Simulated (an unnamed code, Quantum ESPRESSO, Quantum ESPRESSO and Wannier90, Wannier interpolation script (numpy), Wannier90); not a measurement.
# Spin Hall response of TiNb

Wanted: a Wannier model of TiNb with spin–orbit coupling and its spin Hall conductivity.

Main program and level: Quantum ESPRESSO and Wannier90; PBE, plane waves, spinors with spin–orbit coupling; Wannier interpolation.

**1. Starting point**

It takes space group Cmmm (No. 65, orthorhombic). The conventional cell has a = 3.282 Å, b = 4.636 Å, c = 4.646 Å, α = 90.00°, β = 90.00°, γ = 90.00°. Nearest to Ti lie 4 Ti at 2.84 Å and 4 Nb at 2.84 Å. Nearest to Nb lie 4 Nb at 2.84 Å and 4 Ti at 2.84 Å. Farther neighbours are not listed.

The cell is taken from the Materials Project. The cell comes from a database of computed structures and need not be a phase that has been made.

**2. SCF on spinors**

Without spin–orbit coupling the spin Hall conductivity of a non-magnetic crystal vanishes, so the run uses two-component states. It also sets the energy scale for the windows of the Wannier step.

File scf.in:

```
&control
  calculation = 'scf', prefix = 'w', outdir = './tmp', pseudo_dir = './pseudo'
/
&system
  ibrav = 0, nat = 2, ntyp = 2
  ecutwfc = 57
  occupations = 'smearing', smearing = 'mv', degauss = 0.009996
  nbnd = 55
  noncolin = .true., lspinorb = .true.
/
&electrons
  conv_thr = 1e-09, mixing_beta = 0.4, mixing_mode = 'plain', electron_maxstep = 100
/
CELL_PARAMETERS angstrom
 1.64100443 -2.31804545 0.00000000
 1.64100443 2.31804545 0.00000000
 0.00000000 0.00000000 4.64594597
ATOMIC_SPECIES
 Ti 1.0 Ti.upf
 Nb 1.0 Nb.upf
ATOMIC_POSITIONS crystal
 Ti 0.50000000 0.50000000 0.50000000
 Nb 0.00000000 0.00000000 0.00000000
K_POINTS automatic
 8 8 5 0 0 0
```

On the command line:

```
$ OMP_NUM_THREADS=1 mpirun -n 4 pw.x -nk 4 -in scf.in > scf.out
```

Log:

```text
[excerpt: banner, timings and solver notes left out]
Program PWSCF v.7.5 starts
     bravais-lattice index     =            0
     lattice parameter (alat)  =       5.3670  a.u.
     unit-cell volume          =     238.5242 (a.u.)^3
     number of atoms/cell      =            2
     number of atomic types    =            2
     number of electrons       =        25.00
     number of Kohn-Sham states=           55
     kinetic-energy cutoff     =      57.0000  Ry
     charge density cutoff     =     228.0000  Ry
     scf convergence threshold =      1.0E-09
     mixing beta               =       0.4000
     number of iterations used =            8  plain     mixing
     Exchange-correlation= PBE
                           (   1   4   3   4   0   0   0)
     Non magnetic calculation with spin-orbit
     celldm(1)=   5.367032  celldm(2)=   0.000000  celldm(3)=   0.000000
     celldm(4)=   0.000000  celldm(5)=   0.000000  celldm(6)=   0.000000
     crystal axes: (cart. coord. in units of alat)
               a(1) = (   0.577796  -0.816181   0.000000 )
               a(2) = (   0.577796   0.816181   0.000000 )
               a(3) = (   0.000000   0.000000   1.635833 )
     reciprocal axes: (cart. coord. in units 2 pi/alat)
               b(1) = (  0.865357 -0.612609  0.000000 )
               b(2) = (  0.865357  0.612609 -0.000000 )
               b(3) = ( -0.000000  0.000000  0.611310 )
     PseudoPot. # 1 for Ti read from file:
     ./pseudo/Ti.upf
     Pseudo is Norm-conserving + core correction, Zval = 12.0
     Generated using ONCVPSP code by D. R. Hamann
     PseudoPot. # 2 for Nb read from file:
     ./pseudo/Nb.upf
     Pseudo is Norm-conserving + core correction, Zval = 13.0
     Generated using ONCVPSP code by D. R. Hamann
     atomic species   valence    mass     pseudopotential
     Ti               12.00     1.00000     Ti( 1.00)
     Nb               13.00     1.00000     Nb( 1.00)
      8 Sym. Ops., with inversion, found
   Cartesian axes
     site n.     atom                  positions (alat units)
         1        Ti     tau(   1) = (   0.5777959   0.0000000   0.8179163  )
         2        Nb     tau(   2) = (   0.0000000   0.0000000   0.0000000  )
     number of k points=    63  Marzari-Vanderbilt smearing, width (Ry)=  0.0100
                       cart. coord. in units 2pi/alat
        k(    1) = (   0.0000000   0.0000000   0.0000000), wk =   0.0031250
        k(    2) = (   0.0000000   0.0000000   0.1222619), wk =   0.0062500
[... cut ...]
   -16.9505 -16.9505 -16.1234 -16.1234 -14.2333 -14.2333 -13.8200 -13.8200
    12.1615  12.1615  12.6956  12.6956  13.0692  13.0692  14.6546  14.6546
    17.2774  17.2774  18.5645  18.5645  19.0711  19.0711  19.6667  19.6667
    20.2244  20.2244  20.2964  20.2964  21.8770  21.8770  24.0369  24.0369
    24.3479  24.3479  24.6221  24.6221  26.2637  26.2637  28.3844  28.3844
    32.2293  32.2293  32.6818  32.6818  33.2228  33.2228  33.9347
          k =-0.8654 0.0000 0.1223 (  1716 PWs)   bands (ev):
   -40.8145 -40.8145 -38.3010 -38.3010 -17.7229 -17.7229 -17.1331 -17.1331
   -16.9412 -16.9412 -16.1382 -16.1382 -14.2378 -14.2378 -13.8308 -13.8308
    12.3592  12.3592  12.9077  12.9077  13.3622  13.3622  14.9927  14.9927
    16.2931  16.2931  18.0793  18.0793  19.1889  19.1889  19.4401  19.4401
    19.6812  19.6812  20.2199  20.2199  21.8638  21.8638  24.1118  24.1118
    24.3439  24.3439  25.4780  25.4780  26.5520  26.5520  28.7687  28.7687
    31.4576  31.4576  32.8609  32.8609  32.9243  32.9243  35.1512
          k =-0.8654 0.0000 0.2445 (  1726 PWs)   bands (ev):
   -40.8141 -40.8141 -38.3020 -38.3020 -17.7177 -17.7177 -17.1163 -17.1163
   -16.9246 -16.9246 -16.1644 -16.1644 -14.2462 -14.2462 -13.8506 -13.8506
    12.7303  12.7303  13.4405  13.4405  13.9945  13.9945  15.1041  15.1041
    15.9506  15.9506  17.3969  17.3969  17.4726  17.4726  17.9702  17.9702
    19.6936  19.6936  21.8336  21.8336  21.9331  21.9331  23.3998  23.3998
    24.1955  24.1955  26.9002  26.9002  27.5646  27.5646  29.3438  29.3438
    29.6877  29.6877  32.4931  32.4931  33.1826  33.1826  36.7210
     the Fermi energy is    15.6497 ev
!    total energy              =    -243.23975001 Ry
     estimated scf accuracy    <          2.7E-11 Ry
     smearing contrib. (-TS)   =       0.00000806 Ry
     internal energy E=F+TS    =    -243.23975807 Ry
     The total energy is F=E-TS. E is the sum of the following terms:
     one-electron contribution =     -55.18929840 Ry
     hartree contribution      =      39.03630359 Ry
     xc contribution           =     -43.58901852 Ry
     ewald contribution        =    -183.49774474 Ry
     convergence has been achieved in  12 iterations
     XML data file, charge density, pseudopotentials, collected wavefunctions
     Called by init_run:
     Called by electrons:
     Called by c_bands:
     Called by *egterg:
     Called by h_psi:
                                        0.00s GPU  (     651 calls)
     General routines
     Parallel routines
=------------------------------------------------------------------------------=
   JOB DONE.
=------------------------------------------------------------------------------=
=------------------------------------------------------------------------------=
   JOB DONE.
=------------------------------------------------------------------------------=
```

Elapsed: 40 s, on 4 MPI ranks of Arm Neoverse V2, shared host.

Read from the output:

```
Fermi energy : 15.65 eV
```

The run, held to time reversal, converged; its Fermi energy lies at 15.65 eV on this program's zero.

**3. Reference path**

A path that lies mostly off the mesh serves as the test of the interpolation.

File bands.in:

```
&control
  calculation = 'bands', prefix = 'w', outdir = './tmp', pseudo_dir = './pseudo', verbosity = 'low'
/
&system
  ibrav = 0, nat = 2, ntyp = 2
  ecutwfc = 57
  occupations = 'smearing', smearing = 'mv', degauss = 0.009996
  nbnd = 55
  noncolin = .true., lspinorb = .true.
/
&electrons
  conv_thr = 1e-09, mixing_beta = 0.4, mixing_mode = 'plain', electron_maxstep = 100, diago_full_acc = .true.
/
CELL_PARAMETERS angstrom
 1.64100443 -2.31804545 0.00000000
 1.64100443 2.31804545 0.00000000
 0.00000000 0.00000000 4.64594597
ATOMIC_SPECIES
 Ti 1.0 Ti.upf
 Nb 1.0 Nb.upf
ATOMIC_POSITIONS crystal
 Ti 0.50000000 0.50000000 0.50000000
 Nb 0.00000000 0.00000000 0.00000000
K_POINTS crystal_b
6
 0.00000000 0.00000000 0.00000000 10
 -0.50000000 0.50000000 0.00000000 10
 -0.37528977 0.62471023 0.00000000 10
 0.37528977 0.37528977 0.00000000 10
 0.00000000 0.00000000 0.00000000 10
 0.00000000 0.00000000 0.50000000 10
```

On the command line:

```
$ OMP_NUM_THREADS=1 mpirun -n 4 pw.x -nk 4 -in bands.in > bands.out
```

Log:

```text
[excerpt: banner, timings and solver notes left out]
[banner, memory and clock lines left out]
     bravais-lattice index     =            0
     lattice parameter (alat)  =       5.3670  a.u.
     unit-cell volume          =     238.5242 (a.u.)^3
     number of atoms/cell      =            2
     number of atomic types    =            2
     number of electrons       =        25.00
     number of Kohn-Sham states=           55
     kinetic-energy cutoff     =      57.0000  Ry
     charge density cutoff     =     228.0000  Ry
     Exchange-correlation= PBE
[...]
-40.9216 -40.9216 -38.5294 -38.5294 -17.4934 -17.4934 -16.8787 -16.8787
   -16.7183 -16.7183 -15.7426 -15.7426 -13.7590 -13.7590 -13.3046 -13.3046
    11.4846  11.4846  11.7983  11.7983  14.9287  14.9287  15.4099  15.4099
    15.8097  15.8097  16.1358  16.1358  17.9583  17.9583  18.0294  18.0294
    18.4116  18.4116  18.4678  18.4678  18.5756  18.5756  19.2826  19.2826
    28.9865  28.9865  29.6304  29.6304  31.8231  31.8231  32.2618  32.2618
    32.7800  32.7800  36.1745  36.1745  36.8783  36.8783  37.2051
     XML data file, pseudopotentials, collected wavefunctions
                                        0.00s GPU  (     565 calls)
                                        0.00s GPU  (     565 calls)
```

It took 22 s on 4 MPI ranks; 85 s of CPU time.

**4. States on the Wannier mesh**

This interface needs every point of a uniform mesh, without symmetry, and many empty states for the outer window.

File nscf.in:

```
&control
  calculation = 'nscf', prefix = 'w', outdir = './tmp', pseudo_dir = './pseudo', verbosity = 'low'
/
&system
  ibrav = 0, nat = 2, ntyp = 2
  ecutwfc = 57
  occupations = 'smearing', smearing = 'mv', degauss = 0.009996
  nbnd = 90
  noncolin = .true., lspinorb = .true.
  nosym = .true., noinv = .true.
/
&electrons
  conv_thr = 1e-09, mixing_beta = 0.4, mixing_mode = 'plain', electron_maxstep = 100, diago_full_acc = .true.
/
CELL_PARAMETERS angstrom
 1.64100443 -2.31804545 0.00000000
 1.64100443 2.31804545 0.00000000
 0.00000000 0.00000000 4.64594597
ATOMIC_SPECIES
 Ti 1.0 Ti.upf
 Nb 1.0 Nb.upf
ATOMIC_POSITIONS crystal
 Ti 0.50000000 0.50000000 0.50000000
 Nb 0.00000000 0.00000000 0.00000000
K_POINTS crystal
75
 0.0000000000 0.0000000000 0.0000000000 0.01333333
 0.0000000000 0.0000000000 0.3333333333 0.01333333
 0.0000000000 0.0000000000 0.6666666667 0.01333333
 ... (the rest of the uniform mesh)
```

On the command line:

```
$ OMP_NUM_THREADS=1 mpirun -n 4 pw.x -nk 4 -in nscf.in > nscf.out
```

Log:

```text
[excerpt: banner, timings and solver notes left out]
[banner, memory and clock lines left out]
     bravais-lattice index     =            0
     lattice parameter (alat)  =       5.3670  a.u.
     unit-cell volume          =     238.5242 (a.u.)^3
     number of atoms/cell      =            2
     number of atomic types    =            2
     number of electrons       =        25.00
     number of Kohn-Sham states=           90
     kinetic-energy cutoff     =      57.0000  Ry
     charge density cutoff     =     228.0000  Ry
[...]
38.1465  38.1465  41.0314  41.0314  41.6331  41.6331  41.6696  41.6696
    42.3622  42.3622  44.7721  44.7721  44.9403  44.9403  45.2263  45.2263
    48.1290  48.1290  48.3004  48.3004  49.5201  49.5201  50.1951  50.1951
    52.2065  52.2065  52.3450  52.3450  52.4966  52.4966  54.8737  54.8737
    57.0984  57.0984
     the Fermi energy is    15.6881 ev
     (compare with:    15.6497 eV, computed in scf)
     XML data file, pseudopotentials, collected wavefunctions
                                        0.00s GPU  (     708 calls)
                                        0.00s GPU  (     708 calls)
```

Elapsed: 63 s, on 4 MPI ranks; 4.2 min of CPU time.

**5. The interface to Wannier90**

Overlaps between neighbouring points give spreads and the position operator; the spin matrices serve the spin current.

File pw2wan.in:

```
&inputpp
  outdir = './tmp', prefix = 'w', seedname = 'w'
  write_mmn = .true., write_amn = .true., write_spn = .true., spn_formatted = .true.
/
```

On the command line:

```
$ OMP_NUM_THREADS=1 mpirun -n 4 pw2wannier90.x -in pw2wan.in > pw2wannier90.out
```

Log:

```text
[excerpt: banner, timings and solver notes left out]
[banner, memory and clock lines left out]
     Reading nscf_save data
     ./tmp/w.save/
     IMPORTANT: XC functional enforced from input :
     Exchange-correlation= PBE
                           (   1   4   3   4   0   0   0)
     Any further DFT definition will be discarded
     Please, verify this is what you really want
     Reading collected, re-writing distributed wavefunctions
      Spin CASE ( non-collinear )
  Wannier mode is: standalone
  -----------------
  *** Reading nnkp
  -----------------
[...]
0.577796    0.000000    0.817916  1  1  1    1.000000
[... cut ...]
  *** Compute  A projections
  Number of local k points =       75
  AMN calculated
  ---------------
  *** Compute  M
  ---------------
  Number of local k points =       75
  MMN calculated
  ------------------
  *** Compute  Spin
  ------------------
  Number of local k points =       75
  SPIN calculated
  *** Orbital terms are not computed
  *** SHC terms are not computed
  ----------------
  *** Write bands
  ----------------
  *** Plot info is not printed
  *** Parity info is not printed
  ------------
  *** Stop pp
  ------------
     Internal routines:
     Internal routines:
```

Run time: 19 s. Hardware: 4 MPI ranks; 74 s of CPU time.

**6. Wannier90**

The subspace is chosen for smoothness across the zone with the frozen states kept; with no localisation steps the functions are the projections of the trial orbitals on that subspace.

File w.win:

```
num_wann = 36
num_bands = 74
exclude_bands = 1-16
dis_win_max = 55.51
dis_froz_max = 18.65
dis_num_iter = 100
dis_conv_tol = 1e-7
dis_mix_ratio = 0.8
num_iter = 0
conv_tol = 1e-6
conv_window = 4
num_print_cycles = 50
guiding_centres = true
spinors = true
spn_formatted = true
write_u_matrices = true
begin projections
f=0.500000,0.500000,0.500000:s;p;d
f=0.000000,0.000000,0.000000:s;p;d
end projections
begin unit_cell_cart
ang
 1.64100443 -2.31804545 0.00000000
 1.64100443 2.31804545 0.00000000
 0.00000000 0.00000000 4.64594597
end unit_cell_cart
begin atoms_frac
Ti 0.50000000 0.50000000 0.50000000
Nb 0.00000000 0.00000000 0.00000000
end atoms_frac
mp_grid = 5 5 3
begin kpoints
 0.0000000000 0.0000000000 0.0000000000
 0.0000000000 0.0000000000 0.3333333333
 0.0000000000 0.0000000000 0.6666666667
 ... (the rest of the uniform mesh)
end kpoints
```

On the command line:

```
$ OMP_NUM_THREADS=1 mpirun -n 4 wannier90.x w > wannier90.out
```

Log:

```text
[excerpt: banners, tables of k-points and intermediate centres left out]
                                    SYSTEM
                                    ------
                              Lattice Vectors (Ang)
                    a_1     1.641004  -2.318045   0.000000
                    a_2     1.641004   2.318045   0.000000
                    a_3     0.000000   0.000000   4.645946
                   Unit Cell Volume:      35.34564  (Ang^3)
                        Reciprocal-Space Vectors (Ang^-1)
                    b_1     1.914433  -1.355277   0.000000
                    b_2     1.914433   1.355277  -0.000000
                    b_3    -0.000000   0.000000   1.352402
 *----------------------------------------------------------------------------*
 |   Site       Fractional Coordinate          Cartesian Coordinate (Ang)     |
 +----------------------------------------------------------------------------+
 | ti   1   0.50000   0.50000   0.50000   |    1.64100   0.00000   2.32297    |
 | nb   1   0.00000   0.00000   0.00000   |    0.00000   0.00000   0.00000    |
 *----------------------------------------------------------------------------*
                                ------------
                                K-POINT GRID
[... cut ...]
  WF centre and spread   18  (  1.641004,  0.000000,  2.322973 )     0.77298210
  WF centre and spread   19  (  0.000000,  0.000000,  0.000000 )     2.29841034
  WF centre and spread   20  (  0.000000,  0.000000,  0.000000 )     2.29841034
  WF centre and spread   21  (  0.000000,  0.000000,  0.000000 )     2.35986094
  WF centre and spread   22  (  0.000000, -0.000000, -0.000000 )     2.35986094
  WF centre and spread   23  ( -0.000000, -0.000000,  0.000000 )     2.34637587
  WF centre and spread   24  (  0.000000,  0.000000,  0.000000 )     2.34637587
  WF centre and spread   25  (  0.000000,  0.000000, -0.000000 )     2.35231459
  WF centre and spread   26  ( -0.000000, -0.000000, -0.000000 )     2.35231459
  WF centre and spread   27  (  0.000000, -0.000000,  0.000000 )     1.06368707
  WF centre and spread   28  (  0.000000, -0.000000,  0.000000 )     1.06368707
  WF centre and spread   29  (  0.000000, -0.000000,  0.000000 )     1.00971264
  WF centre and spread   30  (  0.000000,  0.000000, -0.000000 )     1.00971264
  WF centre and spread   31  (  0.000000, -0.000000,  0.000000 )     1.39346135
  WF centre and spread   32  ( -0.000000,  0.000000,  0.000000 )     1.39346134
  WF centre and spread   33  (  0.000000, -0.000000, -0.000000 )     1.19708434
  WF centre and spread   34  ( -0.000000,  0.000000,  0.000000 )     1.19708434
  WF centre and spread   35  (  0.000000, -0.000000,  0.000000 )     1.01279241
  WF centre and spread   36  ( -0.000000,  0.000000,  0.000000 )     1.01279241
  Sum of centres and spreads ( 29.538080,  0.000000, 41.813514 )    54.32725272
         Spreads (Ang^2)       Omega I      =    31.558218388
        ================       Omega D      =     0.000313298
                               Omega OD     =    22.768721053
    Final Spread (Ang^2)       Omega Total  =    54.327252740
 Writing checkpoint file w.chk... done
 *---------------------------------------------------------------------------*
 |                               PLOTTING                                    |
 *---------------------------------------------------------------------------*
 *===========================================================================*
 *===========================================================================*
 All done: wannier90 exiting
```

Hardware: 4 MPI ranks.

Wannier90's subspace iteration was stopped at its cap, which is common practice; the check of the interpolation is the first test of the model.

This step gave:

| Item | Value |
| --- | --- |
| gauge-invariant spread | 31.56 Å² |
| diagonal spread | 3.13e-4 Å² |
| off-diagonal spread | 22.77 Å² |
| total spread | 54.33 Å² |

(Continued in part 2 of 2.)

[Logs and program files are shortened in this print: banners, set-up blocks, solver, clock and traceback lines can be left out without a mark of their own.]

[Logs are printed without paths, hosts, clocks, repeated set-up lines and the standing remarks that a program may print on its own settings, such as how far it seeks lower states.]

[Hosts, paths, dates, database ids (printed as entryN), source tags and the programs' standing remarks are cut or masked in the printed files.]

[Where a cell is said to come from a database of computed structures, the database is the Materials Project.]

[Lattice constants of own cells that a recipe calls measured were typed without a cited source.]
